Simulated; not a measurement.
## The substitutional impurity Mg_Al in AlN (P6_3mc) at charge +1

How does the lattice of AlN (P6_3mc) respond to Mg_Al at charge +1, and which states lie at the filling edge? The model is a cell of 72 host atoms with 1 Al taken out and 1 Mg put in.

Program: an electronic-structure code. Level of theory: plane-wave PAW DFT, r2SCAN and HSE06; relaxation and single points of a defect supercell at fixed charge in a uniform background. Results are calculated unless marked as measured.

Report form: the programs' logs are mostly left out.

**1. Set-up**

The cell holds 72 atoms: 35 Al, 36 N and 1 Mg. Its edges and angles: a = 9.320 Å, b = 9.320 Å, c = 9.956 Å, α = 90.0°, β = 90.0°, γ = 120.0°. It derives from AlN (space group P6_3mc). Nearest the centre at fractional (0.444, 0.556, 0.500): Mg34 at 0.00 Å, N11 at 1.89 Å, N43 at 1.89 Å, N35 at 1.89 Å, N40 at 1.90 Å, Al9 at 3.07 Å, Al13 at 3.07 Å, Al41 at 3.07 Å. The cell carries charge +1.

Screening for the image-charge correction: ε∞ = (4.49, 4.49, 4.72), ε0 = (8.15, 8.15, 9.65), computed on the host (DFPT, PBEsol, on the r2SCAN cell), and a cell off the functional's own equilibrium shifts the ionic part.

The cell's shortest repeat is 9.3 Å.

**2. Geometry, r2SCAN**

Each atom starts 0.05 Å or so off its site in a random direction: a symmetric start keeps its symmetry, and would miss off-centre moves and Jahn–Teller distortions. Forces are taken at one point at (¼, ¼, ¼). The cell holds 1 electron fewer than the neutral one, with a uniform background that keeps it neutral on the whole.

qp1.relax/input.yaml reads:

```yaml
crystal:
  lattice:
    - [3.10652185, 3.0e-08, 0.0]
    - [-1.55326095, 2.69032682, 0.0]
    - [0.0, 0.0, 4.97823886]
  atoms:
    - { symbol: Al, position: [0.666667, 0.333333, 0.499203] }
    - { symbol: Al, position: [0.333333, 0.666667, 0.999203] }
    - { symbol: "N", position: [0.666667, 0.333333, 0.880797] }
    - { symbol: "N", position: [0.333333, 0.666667, 0.380797] }
  supercell: [3, 3, 2]
  defects: [{ substitution: { at: 33, symbol: Mg } }]
total_charge: 1
basis:
  ecutwfc: 500
  xc_grid: 2
hamiltonian:
  xc: r2scan
  pseudopotentials: { kind: paw, paw: { folder: soft_1 } }
kpoints:
  mp_grid: { grid: [1, 1, 1], shift: [0.25, 0.25, 0.25] }
scf:
  occupations: { method: fixed }
  max_iter: 80
output:
  forces: true
  charged_corrections:
    epsilon: [4.49, 4.49, 4.72]
    static_epsilon: [8.15, 8.15, 9.65]
    defect_position: [0.444444, 0.555556, 0.499602]
relax:
  f_tol: 0.02
  max_steps: 60
  random_displacement: { amplitude: 0.05, seed: 2203 }
checkpoint:
  write: "../qp1.relax.run"
  compress: false
  write_wavefunctions: true
  write_every: 100000
```

Run with:

```
dft run input.yaml --threads 8 --pin off --max-ram 18841MiB --backend cpu --events-out ev --progress --plain --runs-dir out
```

It took 1.8 min on 8 threads of Arm Neoverse V1, shared host; peak memory 1.7 GiB.

Relaxation path:

```tsv
step	energy less that of the first step (eV)	largest force component (eV/Å)
1	0.0000	3.2051
2	-1.8052	1.6133
3	-2.4747	0.8463
4	-2.5951	0.3539
5	-2.5923	0.2924
6	-2.6114	0.0340
7	-2.6117	0.0079
```

Relaxation step 5 was tried and not accepted.

The atoms that moved most (Å, from the sites as typed, ahead of the random displacement, the mean shift of all atoms taken out):

```tsv
atom	dx	dy	dz	length
N40	0.015	0.002	0.163	0.164
N35	0.125	-0.069	-0.031	0.146
N43	-0.004	0.132	-0.029	0.135
N11	-0.103	-0.053	-0.035	0.121
Mg34	-0.003	-0.004	-0.042	0.043
Al9	-0.028	-0.016	0.001	0.032
Al37	0.026	-0.016	0.010	0.032
N47	-0.003	0.003	0.026	0.027
```

The largest force component ends at 0.0079 eV/Å, within the tolerance of 0.02 eV/Å. The energy fell by 2.61 eV, counted from the randomly displaced start.

Neighbours of Mg34 at the end:

```tsv
atom	distance (Å)
N11	1.992
N43	2.014
N35	2.021
N40	2.105
N36	3.020
Al41	3.045
Al9	3.050
Al33	3.053
Al2	3.105
Al10	3.107
Al13	3.111
```

**3. Relaxing the atoms, HSE06**

A change of functional changes the forces, most of all where a carrier localises, so the structure is relaxed again under HSE06.

qp1.hrelax/input.yaml reads:

```yaml
crystal:
  checkpoint: "../qp1.relax.run"
  host: checkpoint
total_charge: 1
basis:
  ecutwfc: 420
  xc_grid: 2
hamiltonian:
  xc: hse06
  pseudopotentials: { kind: paw, paw: { folder: soft_1 } }
kpoints:
  mp_grid: { grid: [1, 1, 1], shift: [0.25, 0.25, 0.25] }
scf:
  occupations: { method: fixed }
  max_iter: 80
output:
  forces: true
  charged_corrections:
    epsilon: [4.49, 4.49, 4.72]
    static_epsilon: [8.15, 8.15, 9.65]
    defect_position: [0.444444, 0.555556, 0.499602]
relax:
  f_tol: 0.03
  max_steps: 40
  escape_saddle: false
checkpoint:
  write: "../qp1.hrelax.run"
  compress: false
  write_wavefunctions: true
  write_every: 100000
```

Elapsed: 7.7 min, on 8 threads; peak memory 2.1 GiB.

The steps of the relaxation:

```tsv
step	energy less that of the first step (eV)	largest force component (eV/Å)
1	0.0000	0.1989
2	-0.0058	0.1368
3	-0.0111	0.0441
4	-0.0117	0.0199
```

The atoms that moved most (Å):

```tsv
atom	dx	dy	dz	length
Mg34	-0.005	-0.001	-0.030	0.030
N40	0.004	-0.001	0.016	0.016
Al37	0.014	-0.007	0.001	0.016
Al45	0.001	0.015	-0.003	0.015
Al13	-0.012	-0.007	-0.002	0.014
N35	0.005	-0.003	0.007	0.009
Al26	-0.002	-0.007	0.003	0.008
N36	0.000	0.000	0.008	0.008
```

The largest force component ends at 0.0199 eV/Å, within the tolerance of 0.03 eV/Å. The energy fell by 0.01 eV.

Neighbours of Mg34 at the end:

```tsv
atom	distance (Å)
N11	1.985
N43	2.008
N35	2.020
N40	2.151
N36	2.982
Al41	3.024
Al9	3.026
Al33	3.036
```

**4. Single point**

This run also reports how far each state near the gap is spread.

qp1.hyb/input.yaml reads:

```yaml
crystal:
  checkpoint: "../qp1.hrelax.run"
  host: checkpoint
total_charge: 1
basis:
  ecutwfc: 420
  xc_grid: 2
hamiltonian:
  xc: hse06
  pseudopotentials: { kind: paw, paw: { folder: soft_1 } }
kpoints:
  mp_grid: { grid: [1, 1, 1], shift: [0.25, 0.25, 0.25] }
scf:
  occupations: { method: fixed }
  max_iter: 80
output:
  forces: true
  charged_corrections:
    epsilon: [4.49, 4.49, 4.72]
    static_epsilon: [8.15, 8.15, 9.65]
    defect_position: [0.444444, 0.555556, 0.499602]
  eigenvalues: true
  eigenstates: { localisation: true }
  populations: true
checkpoint:
  read: "../qp1.hrelax.run"
  write: "../qp1.hyb.run"
  compress: false
  write_wavefunctions: false
  write_every: 100000
```

It took 1.7 min on 8 threads; peak memory 2.1 GiB; 13 min of CPU time.

States next to the filling edge at the first k-point, on the run's own zero (eigenstates.tsv). The participation number counts the atoms that a state is spread over, of 72; bands count from 0.

```tsv
spin	band	energy (eV)	occupation	participation	largest share on	share
both	141	5.627	2.00	41.5	N35	0.05
both	142	5.715	2.00	28.4	N43	0.09
both	143	5.747	2.00	36.0	N11	0.07
both	144	5.865	2.00	38.3	N19	0.05
both	145	5.961	2.00	37.2	N51	0.05
both	146	6.052	2.00	13.5	N11	0.17
both	147	6.405	0.00	15.8	N40	0.18
both	148	12.931	0.00	68.4	Al37	0.02
both	149	12.960	0.00	67.3	Al53	0.02
both	150	13.135	0.00	68.4	N72	0.02
both	151	13.207	0.00	64.3	Al22	0.03
```

Under HSE06 at one point at (¼, ¼, ¼), the highest filled state is spread over 14 of 72 atoms, and the lowest empty one, 0.35 eV above it, is spread over 16 of 72 atoms.

Löwdin populations of the atoms near the centre, and their excess over far atoms of the same element, which can also hold differences between inequivalent host sites (the log counts sites from 0):

```tsv
atom	distance from the centre (Å)	electrons	excess
Mg34	0.07	8.371	-
N11	2.01	6.162	0.132
N43	2.02	6.112	0.082
N35	2.03	6.076	0.047
N40	2.08	5.960	-0.070
N36	3.05	6.024	-0.005
Al41	3.08	1.905	0.030
Al33	3.09	1.905	0.029
```

**5. Outcome**

| Item | Value |
| --- | --- |
| charge | +1 |
| total moment | none, the run has no spin polarisation |
| energy over the lowest state of this charge, uncorrected | 0.62 eV |
| energy gained in the first finished relaxation of this state as set up | 2.61 eV, from the randomly displaced start |
| largest displacement from the ideal sites (HSE06) | 0.18 Å, counted against the far atoms |
| neighbours of Mg34 (HSE06) | N 1.98, N 2.01, N 2.02, N 2.15, N 2.98, Al 3.02, Al 3.03, Al 3.04 Å |
| move of Mg34 off its site | 0.07 Å |
| highest filled state at the first k-point | spread over 14 of 72 atoms |
| lowest empty state at the first k-point | 0.35 eV above it, spread over 16 of 72 atoms |

What this shows: At charge +1 the cell relaxes by 2.61 eV from its start (a figure that depends in part on that start) in its first finished relaxation; after the last one (HSE06) atoms stand up to 0.18 Å from the ideal sites; at the first k-point the highest filled state is spread over 14 of 72 atoms and the lowest empty one lies 0.35 eV above it. Another run of this charge, with another spin or start, lies 0.62 eV lower under HSE06 at one point at (¼, ¼, ¼), so this is not the ground state. The energy fell by 2.612 eV from the randomly displaced start; against the sites as typed, N40 ends farthest off, by 0.16 Å, once the mean shift is taken out. Under HSE06, first to last step the energy falls by 0.012 eV; the largest move, 0.030 Å, is that of Mg34. Keep in mind: one k-point off the zone centre stands for the whole zone.

[Logs are printed without paths, hosts, clocks, repeated set-up lines and the standing remarks that a program may print on its own settings, such as how far it seeks lower states.]

[Hosts, paths, dates, database ids (printed as entryN), source tags and the programs' standing remarks are cut or masked in the printed files.]

[A defect's name tells the site on which it was built; relaxed atoms can leave that site.]

[For some hosts the program warned that the k-mesh of the response run may be too coarse for force constants and the static dielectric constant; such warnings are not shown here.]
